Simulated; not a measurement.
## LiPS3: what the settings do to the optical spectrum

How far do the settings move the optical read-outs of LiPS3?

Main program and level: unnamed code; DFT, r2SCAN, plane-wave PAW, default files, scalar-relativistic, independent-particle optical response without local fields.

## (1) Set-up

Symmetry: C2/m, No. 12, monoclinic system. Conventional cell: a = 11.116 Å, b = 7.007 Å, c = 6.525 Å, α = 90.00°, β = 125.57°, γ = 90.00°. Nearest to S lie 1 P at 1.96 Å and 2 Li at 2.56 Å. Nearest to S lie 1 P at 1.98 Å and 2 Li at 2.60 Å. S has 2 P at 2.14 Å nearest. Nearest to P lie 4 S at 1.96 to 2.14 Å. Nearest to Li lie 4 S at 2.56 to 2.60 Å. Farther neighbours and most contacts between anions are not listed.

## (2) Spectrum

With the density converged, the vertical transitions are summed over the zone.

input.yaml reads:

```yaml
crystal:
  lattice:
    - [5.5578, -3.5035, 0.0]
    - [5.5578, 3.5035, 0.0]
    - [-3.7957895619, 0.0, 5.3074392707]
  atoms:
    - { symbol: S, position: [0.6808, 0.6808, 0.0615] }
    - { symbol: S, position: [0.3192, 0.3192, 0.9385] }
    - { symbol: S, position: [0.8022, 0.8022, 0.6739] }
    - { symbol: S, position: [0.1978, 0.1978, 0.3261] }
    - { symbol: S, position: [0.7788, 0.2212, 0.5] }
    - { symbol: S, position: [0.2212, 0.7788, 0.5] }
    - { symbol: P, position: [0.8461, 0.8461, 0.4194] }
    - { symbol: P, position: [0.1539, 0.1539, 0.5806] }
    - { symbol: Li, position: [0.2407, 0.7593, 0.0] }
    - { symbol: Li, position: [0.7593, 0.2407, 0.0] }
kpoints:
  mp_grid: { grid: [5, 5, 5] }
scf:
  occupations: { method: fixed }
hamiltonian:
  xc: r2scan
  pseudopotentials: { kind: paw }
output:
  optics:
    e_range: [0, 14]
    de: 0.05
    sigma: 0.1
    nscf_kmesh: { grid: [4, 4, 4] }
    bands: { spectra_wanted_up_to: 14 }
```

Run with:

```console
$ dft run input.yaml --threads 4 --pin off --max-ram 8192MiB --backend cpu --events-out ev --progress --plain --runs-dir out
```

Numbers of over 12 decimals in the logs are rounded to 6 here.

What it wrote:

```text
[...]
Crystal: 10 atoms, lattice volume = 206.690 Å³
Basis set: ecut = 500 eV, 5225 PW (Γ), exchange–correlation on 192×192×192 points (64 copies of the dense FFT grid, shifted against one another)
Bands: 36, of which v1, the nominal top of the filled ones, is band 26 counted from 1 (25 counted from 0)
[...]
Space group: C2/m (ITA 12), of the structure as read, at distance tolerance 5.9e-5 Å
k-points: 39 of 125
[...]
preconditioner: auto → Resta (q_TF=auto, 2.168 Å⁻¹)  ε∞=3.6  [insulator: Δε(μ)=2.230 eV  Ē_g=11.018 eV  n_scr=34 (ndim 8)  ℏωp=17.9 eV  f_vac=0.001  ε∞_Penn≈3.6]
[...]
SCF 1 converged in 10 iterations: F = -7370.253874 eV  dr2 = 3.06e-12
[...]
SCF converged after 10 iterations
Free energy (F): -7370.253874 eV
[...]
Fermi energy:    3.560509 eV
[...]
(head of the table of spectra)
# eps_inf(xx yy zz) = 6.072246 4.853128 5.664993
# eps_inf_bands = all
# eps_inf_summed_bands(xx yy zz) = 6.051120 4.831326 5.643962
# eps_inf_completed(xx yy zz) = 6.072246 4.853128 5.664993
# k_sum = mesh_cells
# eps2_relative_error = 0.0017
# eps_inf_relative_error = 0.0039
# f_sum_n_eff(xx yy zz) = 42.414242 42.103967 42.471386 of n_electrons = 52.000000
# f_sum_n_eff_momentum_only(xx yy zz) = 49.531396 49.164112 49.686487
# n_bands = 81
# n_bands_set_by = photon_energy
# valid_up_to_ev = 19.696342
# evaluated_top_ev = 67.850000
# all_electron_strengths = true
# band_completion = completed
# lanczos_steps = 8
# wanted_up_to_ev = 14.000000
# change_inside_cells = 0.0001 (estimated)
```

It took 3.2 min on 4 threads of Intel Xeon at 2.50GHz (Skylake/Cascade Lake), shared host; peak memory 2.4 GiB; 12 min of CPU time.

This step gave:

```
electronic dielectric constant ε∞, mean over x, y and z (by symmetry where fewer were run)                                                          : 5.530
absorption onset, first axis (α over 10⁴ cm⁻¹, or the direct gap if that lies higher)                                                               : 2.581 eV
main peak of Im epsilon, first axis                                                                                                                 : 7.974 eV
photocurrent from vertical transitions in a film 500 nm thick on a perfect mirror (two passes), AM1.5G, no front reflection, all carriers collected : 5.242 mA/cm²
least direct gap on the mesh                                                                                                                        : 2.560 eV
bands summed                                                                                                                                        : 81
spectra valid up to                                                                                                                                 : 19.70 eV
program's estimate of the k-sum error in Im epsilon                                                                                                 : 0.17 %
electrons in the f-sum                                                                                                                              : 42.41
```

The Im ε has structure finer than the step of the table below, so its rows give means over 0.5 eV, whole bins alone (the curve runs from 0 to 14 eV). Peaks (eV: height): E ∥ x 3.65: 7.55, 7.95: 14.9; E ∥ y 4.10: 4.04, 8.90: 13.2; E ∥ z 4.00: 4.65, 5.75: 10.3, 7.20: 7.22, 8.85: 8.53.

Table of Im ε by photon energy; means over each step:

```
photon energy (eV)  E ∥ x  E ∥ y  E ∥ z
               2.0      0      0      0
               2.5  0.304  0.243  0.118
               3.0   2.28   1.39   1.33
               3.5   5.41   1.95   2.81
               4.0   5.89   3.44   3.89
               4.5   5.33   2.71   3.33
               5.0   5.39   2.10   4.23
               5.5   5.16   2.07   8.04
               6.0   3.86   2.42   8.48
               6.5   3.97   2.84   4.98
               7.0   5.27   4.46   6.03
               7.5   8.02   5.15   6.04
               8.0   12.9   6.95   7.24
               8.5   7.51   8.30   7.81
               9.0   5.54   11.4   6.95
               9.5   4.87   6.96   5.80
              10.0   4.15   5.71   5.18
              10.5   3.58   4.50   3.96
              11.0   2.81   3.87   2.96
              11.5   2.26   3.01   2.10
              12.0   1.66   2.43   1.76
              12.5   1.41   1.86   1.34
              13.0   1.15   1.51   1.32
              13.5  0.970   1.17   1.11
```

## (3) Scissors of 0.4 eV

A scissors shift moves all empty bands up rigidly, as a cheap stand-in for the quasiparticle correction.

Edit input.yaml of step 2 so:

```diff
@@ -28,2 +28,3 @@
     sigma: 0.1
+    scissors: 0.4
     nscf_kmesh: { grid: [4, 4, 4] }
```

What it wrote:

```text
[...]
Crystal: 10 atoms, lattice volume = 206.690 Å³
Basis set: ecut = 500 eV, 5225 PW (Γ), exchange–correlation on 192×192×192 points (64 copies of the dense FFT grid, shifted against one another)
Bands: 36, of which v1, the nominal top of the filled ones, is band 26 counted from 1 (25 counted from 0)
[...]
k-points: 39 of 125
[...]
SCF 1 converged in 10 iterations: F = -7370.253874 eV  dr2 = 3.06e-12
[...]
SCF converged after 10 iterations
Free energy (F): -7370.253874 eV
[...]
Fermi energy:    3.560509 eV
[...]
(head of the table of spectra)
# eps_inf(xx yy zz) = 5.741726 4.635291 5.383008
# eps_inf_bands = all
# eps_inf_summed_bands(xx yy zz) = 5.719509 4.612130 5.360858
# eps_inf_completed(xx yy zz) = 5.741726 4.635291 5.383008
# k_sum = mesh_cells
# eps2_relative_error = 0.0017
# eps_inf_relative_error = 0.0039
# f_sum_n_eff(xx yy zz) = 42.274763 41.965563 42.335576 of n_electrons = 52.000000
# f_sum_n_eff_momentum_only(xx yy zz) = 49.344881 48.967529 49.503549
# n_bands = 79
# n_bands_set_by = photon_energy
# valid_up_to_ev = 19.457085
# evaluated_top_ev = 67.700000
# all_electron_strengths = true
# band_completion = completed
# lanczos_steps = 8
# wanted_up_to_ev = 14.000000
# change_inside_cells = 0.0001 (estimated)
```

Wall time 3.1 min (4 threads); peak memory 2.4 GiB; 11 min of CPU time.

Read-outs, printed or worked out from the files:

* electronic dielectric constant ε∞, mean over x, y and z (by symmetry where fewer were run): 5.253
* absorption onset, first axis (α over 10⁴ cm⁻¹, or the direct gap if that lies higher): 2.973 eV
* main peak of Im epsilon, first axis: 8.374 eV
* photocurrent from vertical transitions in a film 500 nm thick on a perfect mirror (two passes), AM1.5G, no front reflection, all carriers collected: 1.979 mA/cm²
* least direct gap on the mesh: 2.960 eV
* bands summed: 79
* spectra valid up to: 19.46 eV
* electrons in the f-sum: 42.27

The Im ε, E ∥ x has structure finer than the step of the table below, so its rows give means over 0.5 eV, whole bins alone (the curve runs from 0 to 14 eV). Peaks (eV: height): base run 3.65: 7.55, 7.95: 14.9; scissors of 0.4 eV 4.05: 7.55, 8.35: 14.9.

The runs together, line E ∥ x. Im ε, E ∥ x against photon energy; means over each step:

```
photon energy (eV)  base run  scissors of 0.4 eV
               2.0         0                   0
               2.5     0.304                   0
               3.0      2.28               0.696
               3.5      5.41                2.51
               4.0      5.89                6.13
               4.5      5.33                5.49
               5.0      5.39                5.54
               5.5      5.16                5.38
               6.0      3.86                4.89
               6.5      3.97                3.68
               7.0      5.27                4.26
               7.5      8.02                5.59
               8.0      12.9                9.04
               8.5      7.51                12.5
               9.0      5.54                6.89
               9.5      4.87                5.14
              10.0      4.15                4.87
              10.5      3.58                3.98
              11.0      2.81                3.45
              11.5      2.26                2.72
              12.0      1.66                2.13
              12.5      1.41                1.58
              13.0      1.15                1.39
              13.5     0.970                1.09
```

ε∞ goes from 5.53 to 5.25, the least direct gap goes from 2.56 to 2.96 eV, the onset goes from 2.58 to 2.97 eV and the main peak goes from 7.97 to 8.37 eV, at about the same cost.

## (4) Scissors of 0.8 eV

Edit input.yaml of step 3 so:

```diff
@@ -28,3 +28,3 @@
     sigma: 0.1
-    scissors: 0.4
+    scissors: 0.8
     nscf_kmesh: { grid: [4, 4, 4] }
```

What it wrote:

```text
[...]
Crystal: 10 atoms, lattice volume = 206.690 Å³
Basis set: ecut = 500 eV, 5225 PW (Γ), exchange–correlation on 192×192×192 points (64 copies of the dense FFT grid, shifted against one another)
Bands: 36, of which v1, the nominal top of the filled ones, is band 26 counted from 1 (25 counted from 0)
[...]
k-points: 39 of 125
[...]
SCF 1 converged in 10 iterations: F = -7370.253874 eV  dr2 = 3.06e-12
[...]
SCF converged after 10 iterations
Free energy (F): -7370.253874 eV
[...]
Fermi energy:    3.560509 eV
[...]
(head of the table of spectra)
# eps_inf(xx yy zz) = 5.457182 4.444551 5.137115
# eps_inf_bands = all
# eps_inf_summed_bands(xx yy zz) = 5.433548 4.419904 5.113578
# eps_inf_completed(xx yy zz) = 5.457182 4.444551 5.137115
# k_sum = mesh_cells
# eps2_relative_error = 0.0017
# eps_inf_relative_error = 0.0039
# f_sum_n_eff(xx yy zz) = 42.114762 41.803832 42.176643 of n_electrons = 52.000000
# f_sum_n_eff_momentum_only(xx yy zz) = 49.140056 48.738856 49.302641
# n_bands = 77
# n_bands_set_by = photon_energy
# valid_up_to_ev = 19.399772
# evaluated_top_ev = 67.850000
# all_electron_strengths = true
# band_completion = completed
# lanczos_steps = 8
# wanted_up_to_ev = 14.000000
# change_inside_cells = 0.0001 (estimated)
```

Wall time 3 min (4 threads); peak memory 2.3 GiB.

Read-outs, printed or worked out from the files:

| Quantity | Value |
| --- | --- |
| electronic dielectric constant ε∞, mean over x, y and z (by symmetry where fewer were run) | 5.013 |
| absorption onset, first axis (α over 10⁴ cm⁻¹, or the direct gap if that lies higher) | 3.367 eV |
| main peak of Im epsilon, first axis | 8.774 eV |
| photocurrent from vertical transitions in a film 500 nm thick on a perfect mirror (two passes), AM1.5G, no front reflection, all carriers collected | 0.6500 mA/cm² |
| least direct gap on the mesh | 3.360 eV |
| bands summed | 77 |
| spectra valid up to | 19.40 eV |
| electrons in the f-sum | 42.11 |

The Im ε, E ∥ x has structure finer than the step of the table below, so its rows give means over 0.5 eV, whole bins alone (the curve runs from 0 to 14 eV). Peaks (eV: height): base run 3.65: 7.55, 7.95: 14.9; scissors of 0.8 eV 4.45: 7.55, 8.75: 14.9.

The runs together, line E ∥ x. The Im ε, E ∥ x by photon energy; means over each step:

```
photon energy (eV)  base run  scissors of 0.8 eV
               2.0         0                   0
               2.5     0.304                   0
               3.0      2.28              2.5e-4
               3.5      5.41                1.15
               4.0      5.89                2.85
               4.5      5.33                6.65
               5.0      5.39                5.20
               5.5      5.16                5.60
               6.0      3.86                5.41
               6.5      3.97                4.57
               7.0      5.27                3.58
               7.5      8.02                4.53
               8.0      12.9                6.11
               8.5      7.51                10.4
               9.0      5.54                11.4
               9.5      4.87                6.50
              10.0      4.15                4.86
              10.5      3.58                4.84
              11.0      2.81                3.78
              11.5      2.26                3.29
              12.0      1.66                2.62
              12.5      1.41                2.00
              13.0      1.15                1.51
              13.5     0.970                1.35
```

ε∞ goes from 5.53 to 5.01, the least direct gap goes from 2.56 to 3.36 eV, the onset goes from 2.58 to 3.37 eV and the main peak goes from 7.97 to 8.77 eV, at about the same cost.

## (5) Scissors of 1.2 eV

Edit input.yaml of step 4 so:

```diff
@@ -28,3 +28,3 @@
     sigma: 0.1
-    scissors: 0.8
+    scissors: 1.2
     nscf_kmesh: { grid: [4, 4, 4] }
```

What it wrote:

```text
[...]
Crystal: 10 atoms, lattice volume = 206.690 Å³
Basis set: ecut = 500 eV, 5225 PW (Γ), exchange–correlation on 192×192×192 points (64 copies of the dense FFT grid, shifted against one another)
Bands: 36, of which v1, the nominal top of the filled ones, is band 26 counted from 1 (25 counted from 0)
[...]
k-points: 39 of 125
[...]
SCF 1 converged in 10 iterations: F = -7370.253874 eV  dr2 = 3.06e-12
[...]
SCF converged after 10 iterations
Free energy (F): -7370.253874 eV
[...]
Fermi energy:    3.560509 eV
[...]
(head of the table of spectra)
# eps_inf(xx yy zz) = 5.208734 4.275592 4.920221
# eps_inf_bands = all
# eps_inf_summed_bands(xx yy zz) = 5.183475 4.249160 4.895064
# eps_inf_completed(xx yy zz) = 5.208734 4.275592 4.920221
# k_sum = mesh_cells
# eps2_relative_error = 0.0018
# eps_inf_relative_error = 0.0040
# f_sum_n_eff(xx yy zz) = 41.946852 41.623233 42.003721 of n_electrons = 52.000000
# f_sum_n_eff_momentum_only(xx yy zz) = 48.921008 48.485459 49.078130
# n_bands = 75
# n_bands_set_by = photon_energy
# valid_up_to_ev = 19.308329
# evaluated_top_ev = 67.600000
# all_electron_strengths = true
# band_completion = completed
# lanczos_steps = 8
# wanted_up_to_ev = 14.000000
# change_inside_cells = 0.0001 (estimated)
```

It took 2.9 min on 4 threads; peak memory 2.4 GiB; 11 min of CPU time.

Numbers from this step:

| Item | Value |
| --- | --- |
| electronic dielectric constant ε∞, mean over x, y and z (by symmetry where fewer were run) | 4.802 |
| absorption onset, first axis (α over 10⁴ cm⁻¹, or the direct gap if that lies higher) | 3.762 eV |
| main peak of Im epsilon, first axis | 9.174 eV |
| photocurrent from vertical transitions in a film 500 nm thick on a perfect mirror (two passes), AM1.5G, no front reflection, all carriers collected | 0.1041 mA/cm² |
| least direct gap on the mesh | 3.760 eV |
| bands summed | 75 |
| spectra valid up to | 19.31 eV |
| program's estimate of the k-sum error in Im epsilon | 0.18 % |
| electrons in the f-sum | 41.95 |

The runs together, line E ∥ x. Table of Im ε, E ∥ x by photon energy; read off at these points:

```
photon energy (eV)  base run  scissors of 1.2 eV
             2.250         0                   0
             2.500    0.0243                   0
             2.750      1.61                   0
             3.000      2.04                   0
             3.250      2.96                   0
             3.500      5.54                   0
             3.650      7.55             0.00395
             3.750      6.98               0.103
             4.000      6.28                2.00
             4.250      4.63                2.04
             4.500      5.50                3.09
             4.750      5.87                6.50
             4.850      5.55                7.55
             5.000      5.24                6.65
             5.250      5.60                5.78
             5.500      5.05                4.66
             5.750      4.57                5.56
             6.000      3.79                5.78
             6.250      3.49                5.21
             6.500      3.90                5.70
             6.750      4.86                4.84
             7.000      5.00                4.30
             7.250      6.12                3.74
             7.500      7.91                3.42
             7.750      10.4                4.17
             7.950      14.9                4.87
             8.000      14.9                4.90
             8.250      10.3                5.32
             8.500      7.04                6.43
             8.750      6.42                8.14
             9.000      5.49                11.5
             9.150      4.67                14.9
             9.250      4.52                14.2
             9.500      5.35                9.59
             9.750      4.46                6.64
            10.000      4.28                6.53
            10.250      3.59                5.12
            10.500      3.71                4.50
            10.750      3.09                5.34
            11.000      2.83                4.51
            11.250      2.58                3.93
            11.500      2.25                3.63
            11.750      1.92                3.69
            12.000      1.68                2.96
            12.250      1.46                2.80
            12.500      1.43                2.51
            12.750      1.35                2.21
            13.000      1.14                1.85
            13.250      1.01                1.62
            13.500     0.958                1.44
            13.750     0.944                1.43
            14.000     0.882                1.31
```

ε∞ goes from 5.53 to 4.80, the least direct gap goes from 2.56 to 3.76 eV, the onset goes from 2.58 to 3.76 eV and the main peak goes from 7.97 to 9.17 eV, at about the same cost.

(Part 1 of 2 ends here.)

[Logs are printed without paths, hosts, clocks, repeated set-up lines and the standing remarks that a program may print on its own settings, such as how far it seeks lower states.]

[Hosts, paths, dates, database ids (printed as entryN), source tags and the programs' standing remarks are cut or masked in the printed files.]
